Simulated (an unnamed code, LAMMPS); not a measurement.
## How settings change the result for glassy Na2MgSi3O8 (112 atoms)

One fixed geometry of glassy Na2MgSi3O8 (112 atoms) is solved on a ladder of settings. A setting counts as converged where the r.m.s. difference of forces stays under 1 % of the r.m.s. force.

Main program and level: unnamed code; Kohn-Sham DFT, PBE, PAW (set soft_2), plane waves.

Measured values to set the calculation against. The average number of oxygens around magnesium in melt-quenched Na2MgSi3O8 glass was derived from the proportions of four- and six-coordinated Mg seen by ultrahigh-field 25Mg NMR at room temperature (“Evidence for Mixed Mg Coordination Environments in Silicate Glasses: Results from 25Mg NMR Spectroscopy at 35.2 T”, 2023, PMC10726351): number of O about Mg 4.5.

### 1. Set-up

The cell holds 112 atoms: 8 Mg, 16 Na, 64 O and 24 Si. Cell: a = 11.311 Å, b = 11.311 Å, c = 11.311 Å, α = 90.0°, β = 90.0°, γ = 90.0°. 112 atoms (8 Mg, 16 Na, 64 O, 24 Si) placed at random at 2.58 g/cm³, melted at 4500 K for 20 ps at fixed volume with the Morse and Coulomb pair potential with partial charges (Pedone, Malavasi, Menziani, Cormack and Segre, J. Phys. Chem. B 110, 11780 (2006)). Quenched from 4500 K to 300 K at 10 K/ps and fixed volume, held 20 ps at zero pressure.

Before any run, some limits are plain. The quench rate of 10 K/ps is orders of magnitude faster than experiment, which tends to freeze in extra defects. The starting topology of bonds comes from the classical model, and needn't be the one that DFT or experiment would give. Only the Γ point is sampled in the main run, in a cell whose shortest periodic width is 11 Å.

### 2. How the cell was made

A classical potential supplies the starting structure, since it reaches far longer times than DFT.

This step: classical MD, Morse and Coulomb pair potential with partial charges (Pedone, Malavasi, Menziani, Cormack and Segre, J. Phys. Chem. B 110, 11780 (2006)) (LAMMPS 22 Jul 2025 - Update 4).

File in.lmp:

```
# melt-quench of Mg8Na16O64Si24
units metal
atom_style charge
boundary p p p
region box block 0 11.3338 0 11.3338 0 11.3338
create_box 4 box
mass 1 24.3050   # Mg
mass 2 22.9898   # Na
mass 3 15.9990   # O
mass 4 28.0850   # Si
create_atoms 1 random 8 771703 NULL overlap 1.5 maxtry 2000
create_atoms 2 random 16 771710 NULL overlap 1.5 maxtry 2000
create_atoms 3 random 64 771717 NULL overlap 1.5 maxtry 2000
create_atoms 4 random 24 771724 NULL overlap 1.5 maxtry 2000
pair_style hybrid/overlay pedone 5.5 coul/long 8.0
pair_coeff * * coul/long
pair_coeff 1 3 pedone 0.038908 2.281000 2.586153 5   # Mg-O
pair_coeff 2 3 pedone 0.023363 1.763867 3.006315 5   # Na-O
pair_coeff 3 3 pedone 0.042395 1.379316 3.618701 22   # O-O
pair_coeff 3 4 pedone 0.340554 2.006700 2.100000 1   # Si-O
set type 1 charge 1.2
set type 2 charge 0.6
set type 3 charge -1.2
set type 4 charge 2.4
kspace_style pppm 1.0e-4
neigh_modify delay 0 every 1 check yes
thermo_style custom step time temp pe press density
thermo_modify norm yes
timestep 0.002
thermo 100
min_style cg
minimize 1e-4 1e-4 200 2000
reset_timestep 0
velocity all create 4500 771704 mom yes dist gaussian
# [... 11 lines left out ...]
fix md all nvt temp 4500 300 0.2
run 210000 post no
unfix md
thermo 3333
fix md all npt temp 300 300 0.2 iso 0 0 2
run 10000 post no
unfix md
write_dump all custom glass.dump id type xs ys zs modify sort id
```

Run with:

```
> lmp -in in.lmp -log none -nocite
```

Numbers of over 12 decimals in the logs are rounded to 6 here.

Output:

```text
LAMMPS (22 Jul 2025 - Update 4)
Created orthogonal box = (0 0 0) to (11.3338 11.3338 11.3338)
Created 8 atoms
Created 16 atoms
Created 64 atoms
Created 24 atoms
PPPM initialization ...
  G vector (1/distance) = 0.37883733
  grid = 12 12 12
  estimated relative force accuracy = 6.290111e-05
   Step          Time           Temp          PotEng         Press         Density
         0   0              0              0.54038245     668773.82      2.5779794
       100   0.2            0             -13.257429      12522.211      2.5779794
Minimization stats:
  Stopping criterion = energy tolerance
  Energy initial, next-to-last, final =
      0.54038244684245  -13.2564379685284    -13.25742863838
  Force two-norm initial, final = 312.13544 1.8356425
  Iterations, force evaluations = 100 130
   Step          Time           Temp          PotEng         Press         Density
[... 7 lines left out ...]
      3332   6.664          4423.0487     -12.630339      58999.339      2.5779794
      4998   9.996          4268.1452     -12.699989      91255.453      2.5779794
      6664   13.328         4023.2785     -12.561416      64102.622      2.5779794
      8330   16.66          4368.1743     -12.730596      59914.674      2.5779794
      9996   19.992         4481.5902     -12.597374      74623.605      2.5779794
[... 1 line left out ...]
   Step          Time           Temp          PotEng         Press         Density
[... 12 lines left out ...]
   Step          Time           Temp          PotEng         Press         Density
[... 1 line left out ...]
    223311   446.622        285.07177     -13.363279      5514.1195      2.6406931
    226644   453.288        322.03427     -13.360674     -8561.2977      2.6307293
    229977   459.954        352.46531     -13.36175       7490.1918      2.6218155
    231000   462            289.59205     -13.358816     -5315.1868      2.5935111
```

### 3. Plane-wave single point

This run is the reference for what follows, at a cutoff of 420 eV.

File input.yaml:

```yaml
crystal:
  lattice:
    - [11.31113, 0.0, 0.0]
    - [0.0, 11.31113, 0.0]
    - [0.0, 0.0, 11.31113]
  atoms:
    - { symbol: Mg, position: [0.40398, 0.70881, 0.08662] }
    - { symbol: Mg, position: [0.99028, 0.35276, 0.14891] }
    - { symbol: Mg, position: [0.52351, 0.36945, 0.45757] }
    - { symbol: Mg, position: [0.87338, 0.31532, 0.86877] }
    - { symbol: Mg, position: [0.20815, 0.86958, 0.24936] }
    - { symbol: Mg, position: [0.30192, 0.28474, 0.50505] }
    - { symbol: Mg, position: [0.4647, 0.97885, 0.17035] }
    - { symbol: Mg, position: [0.73419, 0.08569, 0.80336] }
    - { symbol: Na, position: [0.90525, 0.65012, 0.12192] }
    - { symbol: Na, position: [0.4479, 0.19121, 0.96195] }
    - { symbol: Na, position: [0.13157, 0.32711, 0.34969] }
    - { symbol: Na, position: [0.9492, 0.92031, 0.27135] }
    - { symbol: Na, position: [0.05214, 0.0686, 0.80202] }
    - { symbol: Na, position: [0.09959, 0.79795, 0.55267] }
    - { symbol: Na, position: [0.19435, 0.22438, 0.80104] }
    - { symbol: Na, position: [0.71889, 0.16423, 0.0862] }
    - { symbol: Na, position: [0.75386, 0.41662, 0.17078] }
    - { symbol: Na, position: [0.37937, 0.51314, 0.83791] }
    - { symbol: Na, position: [0.46656, 0.29844, 0.20794] }
    - { symbol: Na, position: [0.95984, 0.11556, 0.09917] }
    - { symbol: Na, position: [0.74596, 0.35532, 0.47932] }
    - { symbol: Na, position: [0.69601, 0.82472, 0.18279] }
    - { symbol: Na, position: [0.3977, 0.97616, 0.45944] }
    - { symbol: Na, position: [0.89231, 0.87903, 0.68592] }
    - { symbol: O, position: [0.52051, 0.99492, 0.65812] }
    - { symbol: O, position: [0.77034, 0.62167, 0.4765] }
    - { symbol: O, position: [0.72658, 0.64171, 0.76339] }
    - { symbol: O, position: [0.01702, 0.51198, 0.21924] }
    - { symbol: O, position: [0.07587, 0.74235, 0.2571] }
    - { symbol: O, position: [0.31564, 0.0457, 0.74042] }
    - { symbol: O, position: [0.40279, 0.62789, 0.27635] }
    - { symbol: O, position: [0.57293, 0.21805, 0.39671] }
    - { symbol: O, position: [0.35774, 0.41421, 0.37672] }
    - { symbol: O, position: [0.83587, 0.75212, 0.93492] }
    - { symbol: O, position: [0.65394, 0.81675, 0.61355] }
    - { symbol: O, position: [0.97457, 0.61047, 0.42269] }
    - { symbol: O, position: [0.56456, 0.4205, 0.84909] }
    - { symbol: O, position: [0.40231, 0.90596, 0.88015] }
    - { symbol: O, position: [0.59402, 0.80569, 0.83525] }
    - { symbol: O, position: [0.27641, 0.6053, 0.60527] }
    - { symbol: O, position: [0.59516, 0.71928, 0.35081] }
    - { symbol: O, position: [0.1875, 0.93491, 0.41932] }
    - { symbol: O, position: [0.40169, 0.1652, 0.56468] }
    - { symbol: O, position: [0.49988, 0.21529, 0.75625] }
    - { symbol: O, position: [0.86374, 0.98265, 0.87529] }
    - { symbol: O, position: [0.89309, 0.46869, 0.59823] }
    - { symbol: O, position: [0.09047, 0.99633, 0.6143] }
    - { symbol: O, position: [0.34901, 0.11663, 0.12103] }
    - { symbol: O, position: [0.59473, 0.06593, 0.23065] }
    - { symbol: O, position: [0.14132, 0.51444, 0.76841] }
    - { symbol: O, position: [0.60101, 0.02163, 0.92598] }
    - { symbol: O, position: [0.41206, 0.74067, 0.47976] }
    - { symbol: O, position: [0.52816, 0.84702, 0.06126] }
    - { symbol: O, position: [0.62034, 0.99312, 0.44821] }
    - { symbol: O, position: [0.63399, 0.48732, 0.36118] }
    - { symbol: O, position: [0.70693, 0.54938, 0.96139] }
    - { symbol: O, position: [0.25268, 0.79221, 0.06966] }
    - { symbol: O, position: [0.93712, 0.69436, 0.64074] }
    - { symbol: O, position: [0.4044, 0.85237, 0.28714] }
    - { symbol: O, position: [0.77836, 0.14788, 0.36327] }
    - { symbol: O, position: [0.28828, 0.46242, 0.1605] }
    - { symbol: O, position: [0.31761, 0.8151, 0.68022] }
    - { symbol: O, position: [0.31923, 0.36249, 0.96402] }
    - { symbol: O, position: [0.15911, 0.11375, 0.96935] }
    - { symbol: O, position: [0.87542, 0.29109, 0.0335] }
    - { symbol: O, position: [0.76704, 0.6272, 0.23788] }
    - { symbol: O, position: [0.59794, 0.37049, 0.61638] }
    - { symbol: O, position: [0.83153, 0.95144, 0.09631] }
    - { symbol: O, position: [0.11933, 0.44024, 0.99113] }
    - { symbol: O, position: [0.99735, 0.31178, 0.73396] }
    - { symbol: O, position: [0.19462, 0.57025, 0.34031] }
    - { symbol: O, position: [0.18146, 0.87056, 0.85625] }
    - { symbol: O, position: [0.10906, 0.41278, 0.56277] }
    - { symbol: O, position: [0.16778, 0.16609, 0.47838] }
    - { symbol: O, position: [0.14919, 0.02902, 0.17851] }
    - { symbol: O, position: [0.97907, 0.05195, 0.4254] }
    - { symbol: O, position: [0.7221, 0.26805, 0.78865] }
    - { symbol: O, position: [0.30633, 0.38804, 0.65715] }
    [... 28 atom lines left out ...]
    - { symbol: Si, position: [0.91172, 0.17158, 0.39606] }
    - { symbol: Si, position: [0.20838, 0.12464, 0.09933] }
    - { symbol: Si, position: [0.11426, 0.03637, 0.4836] }
    - { symbol: Si, position: [0.31207, 0.51343, 0.29153] }
    - { symbol: Si, position: [0.80012, 0.6199, 0.88331] }
    - { symbol: Si, position: [0.59672, 0.32557, 0.74546] }
kpoints:
  mp_grid: { grid: [1, 1, 1] }
hamiltonian:
  xc: pbe
scf:
  occupations: { method: fixed }
output:
  forces: true
  stress: true
  populations: true
  dos:
    method: { smearing: { sigma: 0.15 } }
    de: 0.1
    projected: { site_lists: { Mg: [Mg], Na: [Na], O: [O], Si: [Si] } }
  eigenvalues: true
  write_density: true
  write_potential: true
  volumetric_format: npy
```

Run with:

```
> dft run input.yaml --threads 8 --pin off --max-ram 15872MiB --backend cpu --events-out ev --progress --plain --runs-dir out
```

Output:

```text
Engine: dft, aarch64-unknown-linux-gnu
Pseudopotentials: kind: paw
Pseudopotential: Mg, paw, valence charge 10, recommended cutoff 420 eV (normal), Mg.paw
Pseudopotential: Na, paw, valence charge 9, recommended cutoff 420 eV (normal), Na.paw
Pseudopotential: O, paw, valence charge 6, recommended cutoff 420 eV (normal), O.paw
Pseudopotential: Si, paw, valence charge 4, recommended cutoff 420 eV (normal), Si.paw
[... 5 lines on functional and potentials left out ...]
Crystal: 112 atoms, lattice volume = 1447.165 Å³
Basis set: ecut = 420 eV, 28353 PW (Γ), exchange–correlation on 160×160×160 points (8 copies of the dense FFT grid, shifted against one another)
Bands: 464, of which v1, the nominal top of the filled ones, is band 352 counted from 1 (351 counted from 0)
Symmetry: 1 space group operations
Space group: P1 (ITA 1), of the structure as read, at distance tolerance 1.1e-4 Å
k-points: 1
[... 9 lines on functional and potentials left out ...]
Initial density: superposition of atomic densities (neutral atoms: chi_scale 0, normalization atom), corrected by the library's trained network
Initial wavefunctions: pseudopotential atomic-orbital guess
Functional: x = pbe(κ = 0.804, μ = 0.219515), c = pbe(β = 0.066725)
SCF iter   1: F=—  HF=-90859.532162 eV  |F-HF|=—  |Δ(HF+E_count)|=         —  Δρ=2.23e-3  dr2=1.13e-1  ethr=1.77e-3  ⟨swp⟩=5.0  Hψ=1586  notcnv=0  defer=110
preconditioner: auto → Resta (q_TF=auto, 2.420 Å⁻¹)  ε∞=2.8  [insulator: Δε(μ)=2.823 eV  Ē_g=17.910 eV  n_scr=340 (ndim 8)  ℏωp=24.1 eV  f_vac=0.119  ε∞_Penn≈2.8]
SCF iter   2: F=—  HF=-90859.511947 eV  |F-HF|=—  |Δ(HF+E_count)|=   2.02e-2  Δρ=1.23e-3  dr2=2.71e-2  ethr=1.60e-5  ⟨swp⟩=2.0  Hψ=863  notcnv=0  defer=110
SCF iter   3: F=—  HF=-90859.511491 eV  |F-HF|=—  |Δ(HF+E_count)|=   4.56e-4  Δρ=5.33e-4  dr2=6.93e-3  ethr=3.85e-6  ⟨swp⟩=3.0  Hψ=569  notcnv=0  defer=110
SCF iter   4: F=—  HF=-90859.511055 eV  |F-HF|=—  |Δ(HF+E_count)|=   4.36e-4  Δρ=1.81e-4  dr2=5.75e-4  ethr=9.85e-7  ⟨swp⟩=2.0  Hψ=568  notcnv=0  defer=110
SCF iter   5: F=—  HF=-90859.511171 eV  |F-HF|=—  |Δ(HF+E_count)|=   1.16e-4  Δρ=1.24e-4  dr2=1.84e-4  ethr=8.17e-8  ⟨swp⟩=2.0  Hψ=710  notcnv=0  defer=110
SCF iter   6: F=—  HF=-90859.511169 eV  |F-HF|=—  |Δ(HF+E_count)|=   2.50e-6  Δρ=3.71e-5  dr2=1.83e-5  ethr=2.62e-8  ⟨swp⟩=2.0  Hψ=609  notcnv=0  defer=109
SCF iter   7: F=—  HF=-90859.508217 eV  |F-HF|=—  |Δ(HF+E_count)|=   2.95e-3  Δρ=1.45e-5  dr2=2.97e-6  ethr=2.60e-9  ⟨swp⟩=2.0  Hψ=816  notcnv=0  defer=109
SCF iter   8: F=—  HF=-90859.508219 eV  |F-HF|=—  |Δ(HF+E_count)|=   1.95e-6  Δρ=8.55e-6  dr2=8.74e-7  ethr=4.22e-10  ⟨swp⟩=2.0  Hψ=576  notcnv=0  defer=109
SCF iter   9: F=-90859.508219 eV  HF=-90859.508219 eV  |F-HF|=3.37e-8  |Δ(HF+E_count)|=   1.88e-7  Δρ=2.46e-6  dr2=8.06e-8  ethr=1.42e-11  ⟨swp⟩=19.0  Hψ=4154  notcnv=0
SCF 1 converged in 9 iterations: F = -90859.508219 eV  dr2 = 8.06e-8
  greatest PAW one-centre occupation: 1.000 electrons in one spin orbital (limit 2), on the Mg atom at site 3 (counted from 0), in its partial waves of l = 1
SCF converged after 9 iterations
Free energy (F): -90859.508219 eV
Harris-Foulkes:  -90859.508219 eV  (|F-HF|=3.37e-8)
Internal energy: -90859.508219 eV  (E = F + TS)
E sigma→0 (E₀):  -90859.508219 eV
Fermi energy:    4.602799 eV
--- Per-component energies (eV) ---
  E_band       = -7652.707768
  E_kinetic    = 15075.552971
  E_local      = -63319.822281  (includes V_loc(G=0)·N_el)
  E_nonlocal   = 6271.498414
  E_hartree    = 22970.828165
  E_xc         = -6981.598265
  E_vxc        = -8352.843951  (∫ρ·V_xc dr)
  E_paw        = -29030.103250  (= ΣΔE_a)
  E_vpaw       = -3268.895998  (= ΣTr[D̂ρ^β])
  E_aug_tail   = 0.162701  (compensation charges beyond the density's cutoff)
  E_ewald      = -35846.026673
  E_smearing   = -0.000000  (= −TS)
  E_closure    = 0.000000  (closes the sum)
  Σ components = -90859.508219   (vs F -90859.508219, Δ=0.00e0)
--- Forces (eV/Å), atoms counted from 1 ---
  atom   1  Mg     0.20604960     0.48477771    -0.46040357
  atom   2  Mg     0.34888178     0.26237800    -0.16425537
  atom   3  Mg     0.66599110     1.00913288     0.04762357
  atom   4  Mg    -0.23719117     0.67871556    -0.73426452
  atom   5  Mg    -0.63494740     0.28875788    -0.23252903
  atom   6  Mg    -1.34550254    -0.92402888     1.29912860
  atom   7  Mg    -0.78294652     0.31283529    -0.90506782
  atom   8  Mg    -1.17447369    -0.87756440     0.08783836
  atom   9  Na     0.66990210     0.30043678    -0.44155481
  atom  10  Na     0.03213101     0.21379284    -0.14909288
  atom  11  Na    -0.36013385    -0.00585027    -0.01350474
  atom  12  Na     0.47625793    -0.33383620    -0.15981946
  atom  13  Na    -0.43243385    -0.83150933    -0.03321559
  atom  14  Na     0.16560157    -0.42646727     0.06359832
[...]
atom 111  Si    -0.17054258     2.36525892     0.56175250
  atom 112  Si     0.27178722    -0.62459191     1.38018215
  max |Σ_I F_I| component: 1.80e-4 eV/Å
--- Stress (GPa, compression-positive) ---
        7.272924      -1.027911      -0.696766
       -1.027911       2.562690      -0.757014
       -0.696766      -0.757015       5.988965
  P = ⅓ Tr σ = 5.2749 GPa (52.749 kbar)
--- Band table (eV) ---
  k-point 0: bands = ["-70.0204", "-69.9373", "-69.7682", "-69.5676", [... 448 levels ...], "14.5130", "14.5604", "14.5891", "14.6403", "14.6551", "14.6805", "14.7632", "14.7854", "14.8225", "14.8960", "14.9077", "14.9436"]
--- Löwdin populations: 112 sites ---
  site symbol       q [e]
     0     Mg      8.3596
     1     Mg      8.3925
     2     Mg      8.3885
[...]
111     Si      2.3077
  spilling = 0.009928 (of n_electrons = 704.000000)
```

Elapsed: 17 s, on 8 threads of Arm Neoverse V2, shared host; peak memory 2.1 GiB; 2.1 min of CPU time.

Read from the output:

```
free energy                                      : -90859.5082 eV
free energy per atom                             : -811.2456 eV/atom
SCF cycles                                       : 9
pressure                                         : 5.275 GPa
r.m.s. force component                           : 1.407 eV/Å
longest force                                    : 5.765 eV/Å
Fermi energy                                     : 4.603 eV
gap (highest filled to lowest empty level) : 2.68 eV
spilling of the projection                       : 0.009928
```

The r.m.s. force component of 1.4 eV/Å and the pressure of 5.3 GPa set the scale for the differences below.

### 4. K-mesh 2×2×2

A denser mesh tests the sampling of the Brillouin zone.

input.yaml, the sections that differ from step 3:

```yaml
kpoints:
  mp_grid: { grid: [2, 2, 2] }
output:
  forces: true
  stress: true
  populations: true
  dos:
    method: { smearing: { sigma: 0.1 } }
    de: 0.1
    projected: { site_lists: { Mg: [Mg], Na: [Na], O: [O], Si: [Si] } }
  eigenvalues: true
# crystal, hamiltonian, scf: as in step 3
```

Output:

```text
[...]
Crystal: 112 atoms, lattice volume = 1447.165 Å³
Basis set: ecut = 420 eV, 28353 PW (Γ), exchange–correlation on 160×160×160 points (8 copies of the dense FFT grid, shifted against one another)
Bands: 464, of which v1, the nominal top of the filled ones, is band 352 counted from 1 (351 counted from 0)
Symmetry: 1 space group operations
[...]
k-points: 8
[...]
SCF iter   1: F=—  HF=-90859.598551 eV  |F-HF|=—  |Δ(HF+E_count)|=         —  Δρ=2.21e-3  dr2=1.11e-1  ethr=1.77e-3  ⟨swp⟩=4.6  Hψ=12962  notcnv=0  defer=873
[...]
SCF iter   8: F=—  HF=-90859.574023 eV  |F-HF|=—  |Δ(HF+E_count)|=   1.87e-6  Δρ=8.06e-6  dr2=7.78e-7  ethr=3.85e-10  ⟨swp⟩=2.0  Hψ=4641  notcnv=0  defer=856
SCF iter   9: F=-90859.574023 eV  HF=-90859.574023 eV  |F-HF|=2.84e-8  |Δ(HF+E_count)|=   1.64e-7  Δρ=2.48e-6  dr2=8.14e-8  ethr=1.42e-11  ⟨swp⟩=15.2  Hψ=23612  notcnv=0
SCF 1 converged in 9 iterations: F = -90859.574023 eV  dr2 = 8.14e-8
[...]
SCF converged after 9 iterations
Free energy (F): -90859.574023 eV
[...]
Internal energy: -90859.574023 eV  (E = F + TS)
E sigma→0 (E₀):  -90859.574023 eV
Fermi energy:    4.599376 eV
[...]
Σ components = -90859.574023   (vs F -90859.574023, Δ=0.00e0)
--- Forces (eV/Å), atoms counted from 1 ---
  atom   1  Mg     0.20483626     0.48307127    -0.45938391
  atom   2  Mg     0.34948423     0.26342076    -0.16582785
  atom   3  Mg     0.66447495     1.00869662     0.04758147
  atom   4  Mg    -0.23610921     0.67910505    -0.73705061
[...]
atom 112  Si     0.27119385    -0.62754498     1.38176625
  max |Σ_I F_I| component: 1.86e-4 eV/Å
--- Stress (GPa, compression-positive) ---
        7.273374      -1.026314      -0.694376
       -1.026314       2.567820      -0.757300
       -0.694376      -0.757300       5.996843
  P = ⅓ Tr σ = 5.2793 GPa (52.793 kbar)
--- Band table (eV; the first three rows and the last of 8) ---
[...]
--- Löwdin populations: 112 sites ---
  site symbol       q [e]
     0     Mg      8.3605
     1     Mg      8.3925
     2     Mg      8.3893
[...]
111     Si      2.3074
  spilling = 0.009925 (of n_electrons = 704.000000)
```

Elapsed: 3 min, on 8 threads; peak memory 12 GiB.

The program notes that it cut back its work space to fit the memory limit.

Forces differ from the reference by 2.4 meV/Å r.m.s., 0.17 % of their size, well within a tolerance of 1 %; the energy by -0.59 meV/atom. It took 3 min and 9 cycles; the reference's time can't be set against it, since the two runs asked for unlike analyses.

[end of part 1 of 3]

[Logs are printed without paths, hosts, clocks, repeated set-up lines and the standing remarks that a program may print on its own settings, such as how far it seeks lower states.]

[Hosts, paths, dates, database ids (printed as entryN), source tags and the programs' standing remarks are cut or masked in the printed files.]
